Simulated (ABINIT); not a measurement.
# A GW chain in ABINIT: SnS2 (Berndtite-2T), part 2 of 3

How does a plane-wave GW calculation on SnS2 (Berndtite-2T) run from the first input to the gap?

ABINIT 10.8.3; PBE and many-body steps on it, plane waves. Known limits of the many-body steps: not at the basis limit; no spin-orbit coupling; coarse k mesh.

So far. Step 2 (Ground state): The gap is indirect, with the least direct gap 0.49 eV higher.

The database entry behind the starting cell differs from later determinations by our own check (c about 0.5 % short), so it need not match the best structure at ambient conditions.

### Step 3. Bands along the symmetry lines

Level of this step: DFT, PBE, plane waves, norm-conserving pseudopotentials (ABINIT).

Levels along a band path, at the cheap level, show where the edges lie and whether the meshes to come will hold them.

run.abi

```
acell 3*1.0 Angstrom
rprim 
  3.639000000016 -0.000000000004 0.000000000000
  -1.819500000005 3.151466444388 0.000000000000
  0.000000000000 0.000000000000 5.868000000000
ntypat 2
znucl 50 16
natom 3
typat 1 2 2
xred 
  0.000000000000 0.000000000000 0.000000000000
  0.333333333333 0.666666666667 0.250000000000
  0.666666666667 0.333333333333 0.750000000000
pp_dirpath "pseudos"
pseudos "Sn.upf, S.upf"
ecut 38
iscf -2
irdden 1
kptopt 0
nkpt 75
kpt 
  0.00000000 0.00000000 0.00000000
  0.06250000 0.00000000 0.00000000
  0.12500000 0.00000000 0.00000000
  0.18750000 0.00000000 0.00000000
  0.25000000 0.00000000 0.00000000
  0.31250000 0.00000000 0.00000000
  0.37500000 0.00000000 0.00000000
  0.43750000 0.00000000 0.00000000
  0.50000000 0.00000000 0.00000000
  0.47916667 0.04166667 0.00000000
  0.45833333 0.08333333 0.00000000
  0.43750000 0.12500000 0.00000000
  0.41666666 0.16666666 0.00000000
  0.39583333 0.20833333 0.00000000
  0.37500000 0.25000000 0.00000000
  0.35416666 0.29166666 0.00000000
  0.33333333 0.33333333 0.00000000
  0.29166666 0.29166666 0.00000000
  0.25000000 0.25000000 0.00000000
  0.20833333 0.20833333 0.00000000
  0.16666666 0.16666666 0.00000000
  0.12500000 0.12500000 0.00000000
  0.08333333 0.08333333 0.00000000
  0.04166667 0.04166667 0.00000000
  0.00000000 0.00000000 0.00000000
  0.00000000 0.00000000 0.06250000
  0.00000000 0.00000000 0.12500000
  0.00000000 0.00000000 0.18750000
  0.00000000 0.00000000 0.25000000
  0.00000000 0.00000000 0.31250000
  0.00000000 0.00000000 0.37500000
  0.00000000 0.00000000 0.43750000
  0.00000000 0.00000000 0.50000000
  0.06250000 0.00000000 0.50000000
  0.12500000 0.00000000 0.50000000
  0.18750000 0.00000000 0.50000000
  0.25000000 0.00000000 0.50000000
  0.31250000 0.00000000 0.50000000
  0.37500000 0.00000000 0.50000000
  0.43750000 0.00000000 0.50000000
  0.50000000 0.00000000 0.50000000
  0.47916667 0.04166667 0.50000000
  0.45833333 0.08333333 0.50000000
  0.43750000 0.12500000 0.50000000
  0.41666666 0.16666666 0.50000000
  0.39583333 0.20833333 0.50000000
  0.37500000 0.25000000 0.50000000
  0.35416666 0.29166666 0.50000000
  0.33333333 0.33333333 0.50000000
  0.29166666 0.29166666 0.50000000
  0.25000000 0.25000000 0.50000000
  0.20833333 0.20833333 0.50000000
  0.16666666 0.16666666 0.50000000
  0.12500000 0.12500000 0.50000000
  0.08333333 0.08333333 0.50000000
  0.04166667 0.04166667 0.50000000
  0.00000000 0.00000000 0.50000000
  0.50000000 0.00000000 0.50000000
  0.50000000 0.00000000 0.43750000
  0.50000000 0.00000000 0.37500000
  0.50000000 0.00000000 0.31250000
  0.50000000 0.00000000 0.25000000
  0.50000000 0.00000000 0.18750000
  0.50000000 0.00000000 0.12500000
  0.50000000 0.00000000 0.06250000
  0.50000000 0.00000000 0.00000000
  0.33333333 0.33333333 0.50000000
  0.33333333 0.33333333 0.43750000
  0.33333333 0.33333333 0.37500000
  0.33333333 0.33333333 0.31250000
  0.33333333 0.33333333 0.25000000
  0.33333333 0.33333333 0.18750000
  0.33333333 0.33333333 0.12500000
  0.33333333 0.33333333 0.06250000
  0.33333333 0.33333333 0.00000000
istwfk *1
nband 27
nbdbuf 5
tolwfr 1e-07
nstep 50
prtwf 0
prtvol 0
indata_prefix "in"
outdata_prefix "out"
tmpdata_prefix "tmp"
```

Command:

```console
$ OMP_NUM_THREADS=1 mpirun -n 4 abinit run.abi > log
```

Numbers of over 12 decimals in the logs are rounded to 6 here.

The program printed:

```text
.Version 10.8.3 of ABINIT. v10.8.2 released Aug 2026.

 Symmetries : space group P-3 m 1 (#164); Bravais hP (primitive hexag.)
[... echo of the input left out ...]
== DATASET  1 ==================================================================
-   mpi_nproc: 4, omp_nthreads: 1 (-1 if OMP is not activated)

--- !DatasetInfo
iteration_state: {dtset: 1, }
dimensions: {natom: 3, nkpt: 75, mband: 27, nsppol: 1, nspinor: 1, nspden: 1, mpw: 5155, }
cutoff_energies: {ecut:  38.0, pawecutdg:  -1.0, }
electrons: {nelect:   3.40000000E+01, charge:   0.00000000E+00, occopt:   1.00000000E+00, tsmear:   1.00000000E-02, }

 Real(R)+Recip(G) space primitive vectors, cartesian coordinates (Bohr,Bohr^-1):
 R(1)=  6.8767134  0.0000000  0.0000000  G(1)=  0.1454183  0.0839573  0.0000000
 R(2)= -3.4383567  5.9554085  0.0000000  G(2)=  0.0000000  0.1679146  0.0000000
 R(3)=  0.0000000  0.0000000 11.0889129  G(3)=  0.0000000  0.0000000  0.0901802
 Unit cell volume ucvol=  4.5413131E+02 bohr^3
 Angles (23,13,12)=  9.00000000E+01  9.00000000E+01  1.20000000E+02 degrees

 getcut: wavevector=  0.0000  0.0000  0.0000  ngfft=  40  40  64
         ecut(hartree)=     38.000   => boxcut(ratio)=   2.07986

--- Pseudopotential description ------------------------------------------------
- Sn Generated using ONCVPSP code by D. R. Hamann
- 50.00000  22.00000  171031                  znucl, zion, pspdat
12 -101130 2 -1 1628                          pspcod,pspxc,lmax,lloc,mmax
     nproj     2     2     2
  pspatm : epsatm=   27.31087254
         --- l  ekb(1:nproj) -->
             0    9.701792   -0.671203
             1    4.046855   -0.266328
             2   -2.346641   -0.600143
 pspatm: atomic psp has been read  and splines computed

- S Generated using ONCVPSP code by D. R. Hamann
- 16.00000   6.00000  220131                  znucl, zion, pspdat
12 -101130 2 -1 1148                          pspcod,pspxc,lmax,lloc,mmax
     nproj     2     2     2
  pspatm : epsatm=    9.04179067
         --- l  ekb(1:nproj) -->
[...]
pspatm: atomic psp has been read  and splines computed

--------------------------------------------------------------------------------

================================================================================
 prteigrs : about to open file out_EIG
 Non-SCF case, kpt    1 (  0.00000  0.00000  0.00000), residuals and eigenvalues=
  5.11E-08  1.97E-08  2.78E-08  1.70E-08  4.43E-08  5.50E-08  1.46E-08  2.35E-08
  7.52E-08  7.55E-08  3.18E-08  4.18E-08  5.52E-08  8.08E-08  4.82E-08  9.22E-08
  8.26E-08  1.98E-08  5.00E-08  2.28E-08  5.09E-08  3.55E-08  8.38E-08  5.07E-07
[...]
-4.5623E+00 -2.9370E+00 -2.9370E+00 -2.9367E+00 -5.9303E-01 -5.9303E-01
 -5.9136E-01 -5.9033E-01 -5.9033E-01 -3.3160E-01 -2.5474E-01 -2.9832E-02
  1.5448E-01  1.5448E-01  1.6447E-01  1.6447E-01  1.7866E-01  2.5094E-01
[...]
Non-SCF case, kpt    2 (  0.06250  0.00000  0.00000), residuals and eigenvalues=
[...]
Non-SCF case, kpt    3 (  0.12500  0.00000  0.00000), residuals and eigenvalues=
[...]
Non-SCF case, kpt   74 (  0.33333  0.33333  0.06250), residuals and eigenvalues=
[...]
Non-SCF case, kpt   75 (  0.33333  0.33333  0.00000), residuals and eigenvalues=
[...]
4.6459E-02  4.6459E-02  5.9217E-02  1.2602E-01  1.2602E-01  2.5344E-01
  4.3554E-01  4.3554E-01  4.6356E-01  4.6775E-01  5.0692E-01  5.0692E-01
[...]
--- !ResultsGS
iteration_state: {dtset: 1, }
comment   : Summary of ground state results
lattice_vectors:
- [  6.8767134,  -0.0000000,   0.0000000, ]
- [ -3.4383567,   5.9554085,   0.0000000, ]
- [  0.0000000,   0.0000000,  11.0889129, ]
lattice_lengths: [   6.87671,    6.87671,   11.08891, ]
lattice_angles: [ 90.000,  90.000, 120.000, ] # degrees, (23, 13, 12)
lattice_volume:   4.5413131E+02
convergence: {deltae:  0.000E+00, res2:  0.000E+00, residm:  9.951E-08, diffor:  0.000E+00, }
etotal    :  -2.43608558E+02
entropy   :   0.00000000E+00
fermie    :   1.78658555E-01
cartesian_stress_tensor: null
pressure_GPa: null
xred      :
- [  0.0000E+00,   0.0000E+00,   0.0000E+00, Sn]
- [  3.3333E-01,   6.6667E-01,   2.5000E-01,  S]
- [  6.6667E-01,   3.3333E-01,   7.5000E-01,  S]
cartesian_forces: null
force_length_stats: {min: null, max: null, mean: null, }

 Integrated electronic density in atomic spheres:
 ------------------------------------------------
 Atom  Sphere_radius  Integrated_density
[...]
================================================================================

 ----iterations are completed or convergence reached----

 Mean square residual over all n,k,spin=   45.468E-09; max=  99.511E-09
 reduced coordinates (array xred) for    3 atoms
[...]
cartesian coordinates (angstrom) at end:
    1      0.000000     0.000000     0.000000
    2      2e-12     2.100978     1.467000
    3      1.819500     1.050489     4.401000
 length scales=  1.889726125908  1.889726125908  1.889726125908 bohr
              =  1.000000000000  1.000000000000  1.000000000000 angstroms
 prteigrs : about to open file out_EIG
 Eigenvalues (hartree) for nkpt=  75  k points:
 kpt#   1, nband= 27, wtk=  1.00000, kpt=  0.0000  0.0000  0.0000 (reduced coord)
[...]
kpt#   2, nband= 27, wtk=  1.00000, kpt=  0.0625  0.0000  0.0000 (reduced coord)
[...]
kpt#   3, nband= 27, wtk=  1.00000, kpt=  0.1250  0.0000  0.0000 (reduced coord)
[...]
kpt#  74, nband= 27, wtk=  1.00000, kpt=  0.3333  0.3333  0.0625 (reduced coord)
[...]
0.63900    0.64227    0.66413
 kpt#  75, nband= 27, wtk=  1.00000, kpt=  0.3333  0.3333  0.0000 (reduced coord)
[...]
-0.58937   -0.23905   -0.23905   -0.08691    0.04646    0.04646    0.05922    0.12602
   0.12602    0.25344    0.43554    0.43554    0.46356    0.46775    0.50692    0.50692
   0.63978    0.63991    0.65450

== END DATASET(S) ==============================================================
================================================================================

 -outvars: echo values of variables after computation  --------
            nband          27
             nkpt          75
          spgroup         164
 [... the other variables as echoed above ...]

 Calculation completed.
```

Wall time 41 s (4 MPI ranks of Arm Neoverse V1, shared host); peak memory 0.42 GiB.

Numbers from this step:

- gap: 1.418 eV
- k of the valence top: 0.0417, 0.0417, 0
- k of the conduction bottom: 0.5, 0, 0.3125
- least direct gap: 1.946 eV

The gap is 1.418 eV, −0.043 eV from the run before at this level.

Electronic bands along the path, in eV, zero at the top of the highest filled band:

```
    point  band 14  band 15  band 16  band 17  band 18  band 19  band 20  band 21
        Γ    -0.67    -0.39    -0.39    -0.01     1.96     3.65     5.43     5.43
  halfway    -2.21    -1.90    -0.20    -0.17     2.61     4.70     6.16     6.31
        M    -2.78    -2.59    -1.06    -0.32     1.71     4.47     5.91     6.11
  halfway    -3.22    -2.74    -1.21    -1.11     2.10     5.81     6.07     6.77
        K    -3.61    -3.26    -1.44    -1.44     2.03     6.98     6.98     7.74
  halfway    -3.33    -1.31    -1.19    -0.17     2.78     5.72     5.78     6.45
        Γ    -0.67    -0.39    -0.39    -0.01     1.96     3.65     5.43     5.43
  halfway    -0.72    -0.72    -0.32    -0.32     2.65     3.69     5.29     5.29
        A    -0.75    -0.75    -0.25    -0.25     3.12     3.73     5.16     5.16
  halfway    -1.75    -1.64    -1.34    -0.42     2.35     5.14     6.28     6.41
        L    -2.43    -1.84    -0.76    -0.67     1.49     4.69     5.53     6.35
  halfway    -3.48    -2.62    -0.59    -0.41     2.37     5.20     5.92     6.28
        H    -4.13    -3.64    -0.37    -0.37     3.07     5.36     5.36     7.09
  halfway    -2.65    -1.77    -0.88    -0.78     2.77     5.35     6.35     6.43
        A    -0.75    -0.75    -0.25    -0.25     3.12     3.73     5.16     5.16
jump to L    -2.43    -1.84    -0.76    -0.67     1.49     4.69     5.53     6.35
  halfway    -2.52    -2.39    -0.74    -0.49     1.45     4.56     6.23     6.50
        M    -2.78    -2.59    -1.06    -0.32     1.71     4.47     5.91     6.11
jump to H    -4.13    -3.64    -0.37    -0.37     3.07     5.36     5.36     7.09
  halfway    -3.90    -3.45    -0.89    -0.89     2.52     6.10     6.10     7.43
        K    -3.61    -3.26    -1.44    -1.44     2.03     6.98     6.98     7.74
```

### Step 4. Empty states on the mesh, 3×3×2 mesh, 176 bands

The sums over transitions need many empty states on a uniform mesh; this step solves for them.

run.abi

```
acell 3*1.0 Angstrom
rprim 
  3.639000000016 -0.000000000004 0.000000000000
  -1.819500000005 3.151466444388 0.000000000000
  0.000000000000 0.000000000000 5.868000000000
ntypat 2
znucl 50 16
natom 3
typat 1 2 2
xred 
  0.000000000000 0.000000000000 0.000000000000
  0.333333333333 0.666666666667 0.250000000000
  0.666666666667 0.333333333333 0.750000000000
pp_dirpath "pseudos"
pseudos "Sn.upf, S.upf"
ecut 38
ngkpt 3 3 2
nshiftk 1
shiftk 0 0 0
kptopt 1
chksymbreak 0
iscf -2
irdden 1
istwfk *1
nband 176
nbdbuf 16
tolwfr 1e-09
nstep 60
prtvol 0
indata_prefix "in"
outdata_prefix "out"
tmpdata_prefix "tmp"
```

The program printed:

```text
.Version 10.8.3 of ABINIT. v10.8.2 released Aug 2026.

 Symmetries : space group P-3 m 1 (#164); Bravais hP (primitive hexag.)
[... echo of the input left out ...]
== DATASET  1 ==================================================================
-   mpi_nproc: 4, omp_nthreads: 1 (-1 if OMP is not activated)

--- !DatasetInfo
iteration_state: {dtset: 1, }
dimensions: {natom: 3, nkpt: 6, mband: 176, nsppol: 1, nspinor: 1, nspden: 1, mpw: 5155, }
cutoff_energies: {ecut:  38.0, pawecutdg:  -1.0, }
electrons: {nelect:   3.40000000E+01, charge:   0.00000000E+00, occopt:   1.00000000E+00, tsmear:   1.00000000E-02, }

 Real(R)+Recip(G) space primitive vectors, cartesian coordinates (Bohr,Bohr^-1):
 R(1)=  6.8767134  0.0000000  0.0000000  G(1)=  0.1454183  0.0839573  0.0000000
 R(2)= -3.4383567  5.9554085  0.0000000  G(2)=  0.0000000  0.1679146  0.0000000
 R(3)=  0.0000000  0.0000000 11.0889129  G(3)=  0.0000000  0.0000000  0.0901802
 Unit cell volume ucvol=  4.5413131E+02 bohr^3
 Angles (23,13,12)=  9.00000000E+01  9.00000000E+01  1.20000000E+02 degrees

 getcut: wavevector=  0.0000  0.0000  0.0000  ngfft=  40  40  64
         ecut(hartree)=     38.000   => boxcut(ratio)=   2.07986

--- Pseudopotential description ------------------------------------------------
- Sn Generated using ONCVPSP code by D. R. Hamann
- 50.00000  22.00000  171031                  znucl, zion, pspdat
12 -101130 2 -1 1628                          pspcod,pspxc,lmax,lloc,mmax
     nproj     2     2     2
  pspatm : epsatm=   27.31087254
         --- l  ekb(1:nproj) -->
             0    9.701792   -0.671203
             1    4.046855   -0.266328
             2   -2.346641   -0.600143
 pspatm: atomic psp has been read  and splines computed

- S Generated using ONCVPSP code by D. R. Hamann
- 16.00000   6.00000  220131                  znucl, zion, pspdat
12 -101130 2 -1 1148                          pspcod,pspxc,lmax,lloc,mmax
     nproj     2     2     2
  pspatm : epsatm=    9.04179067
         --- l  ekb(1:nproj) -->
[...]
pspatm: atomic psp has been read  and splines computed

--------------------------------------------------------------------------------

================================================================================
 prteigrs : about to open file out_EIG
 Non-SCF case, kpt    1 (  0.00000  0.00000  0.00000), residuals and eigenvalues=
  3.32E-10  6.05E-10  5.84E-10  5.77E-10  5.96E-10  8.60E-10  3.60E-11  5.75E-11
  7.20E-10  4.04E-10  5.62E-10  5.73E-10  3.21E-11  6.82E-10  5.59E-10  8.38E-10
  6.19E-10  3.48E-11  7.90E-10  6.52E-10  9.73E-10  6.06E-10  3.63E-11  4.48E-10
[...]
-4.5623E+00 -2.9370E+00 -2.9370E+00 -2.9367E+00 -5.9303E-01 -5.9303E-01
 -5.9136E-01 -5.9033E-01 -5.9033E-01 -3.3160E-01 -2.5474E-01 -2.9832E-02
  1.5448E-01  1.5448E-01  1.6447E-01  1.6447E-01  1.7866E-01  2.5094E-01
[...]
3.5530E+00  3.5690E+00  3.5756E+00  3.5756E+00  3.5820E+00  3.5820E+00
  3.5838E+00  3.6120E+00  3.6120E+00  3.6236E+00  3.6372E+00  3.6372E+00
  3.7149E+00  3.7429E+00
 prteigrs : prtvol=0 or 1, do not print more k-points.

--- !ResultsGS
iteration_state: {dtset: 1, }
comment   : Summary of ground state results
lattice_vectors:
- [  6.8767134,  -0.0000000,   0.0000000, ]
- [ -3.4383567,   5.9554085,   0.0000000, ]
- [  0.0000000,   0.0000000,  11.0889129, ]
lattice_lengths: [   6.87671,    6.87671,   11.08891, ]
lattice_angles: [ 90.000,  90.000, 120.000, ] # degrees, (23, 13, 12)
lattice_volume:   4.5413131E+02
convergence: {deltae:  0.000E+00, res2:  0.000E+00, residm:  9.978E-10, diffor:  0.000E+00, }
etotal    :  -2.43608558E+02
entropy   :   0.00000000E+00
fermie    :   1.78658555E-01
cartesian_stress_tensor: null
pressure_GPa: null
xred      :
- [  0.0000E+00,   0.0000E+00,   0.0000E+00, Sn]
- [  3.3333E-01,   6.6667E-01,   2.5000E-01,  S]
- [  6.6667E-01,   3.3333E-01,   7.5000E-01,  S]
cartesian_forces: null
force_length_stats: {min: null, max: null, mean: null, }

 Integrated electronic density in atomic spheres:
 ------------------------------------------------
 Atom  Sphere_radius  Integrated_density
[...]
================================================================================

 ----iterations are completed or convergence reached----

 Mean square residual over all n,k,spin=   35.088E-11; max=  99.781E-11
 reduced coordinates (array xred) for    3 atoms
[...]
0.333333333333      0.666666666667      0.250000000000
       0.666666666667      0.333333333333      0.750000000000

 cartesian coordinates (angstrom) at end:
    1      0.000000     0.000000     0.000000
    2      2e-12     2.100978     1.467000
    3      1.819500     1.050489     4.401000
 length scales=  1.889726125908  1.889726125908  1.889726125908 bohr
              =  1.000000000000  1.000000000000  1.000000000000 angstroms
 prteigrs : about to open file out_EIG
 Eigenvalues (hartree) for nkpt=   6  k points:
 kpt#   1, nband=176, wtk=  0.05556, kpt=  0.0000  0.0000  0.0000 (reduced coord)
[...]
3.51200    3.51742    3.55302    3.56900    3.57557    3.57557    3.58196    3.58196
   3.58379    3.61200    3.61200    3.62358    3.63717    3.63717    3.71490    3.74294
 prteigrs : prtvol=0 or 1, do not print more k-points.

== END DATASET(S) ==============================================================
================================================================================

 -outvars: echo values of variables after computation  --------
            nband         176
             nkpt           6
          spgroup         164
 [... the other variables as echoed above ...]

 Calculation completed.
```

Wall time 72 s (4 MPI ranks); peak memory 0.37 GiB.

This step gave:

| Quantity | Value |
| --- | --- |
| gap | 1.903 eV |
| k of the valence top | 0, 0, 0 |
| k of the conduction bottom | 0.3333, 0, 0.5 |
| least direct gap | 1.967 eV |
| k points computed | 6 |
| lowest point of the top converged band, above the valence top | 85.4321 eV |

On this mesh the gap is 1.903 eV. The earlier step found 1.461 eV, so this mesh misses an edge.

(Continued in part 3 of 3.)

[Paths, hosts, dates, memory and timing lines, banners, echoed tables and standing remarks are left out of the program output.]

[Logs are printed without paths, hosts, clocks, repeated set-up lines and the standing remarks that a program may print on its own settings, such as how far it seeks lower states.]

[Runs of the session that timed out or met a known fault of the program may be left out.]

[Hosts, paths, dates, database ids (printed as entryN), source tags and the programs' standing remarks are cut or masked in the printed files.]

[G0W0 gaps are taken among the corrected bands and points alone; a level outside them can change the order at an edge.]

[Where the unnamed code stands beside ABINIT at settings called matched, ABINIT's density can come from a denser mesh and the files from another edition; pairs whose starting gaps differed by over 0.03 eV were left out, so agreement reads better than it is.]
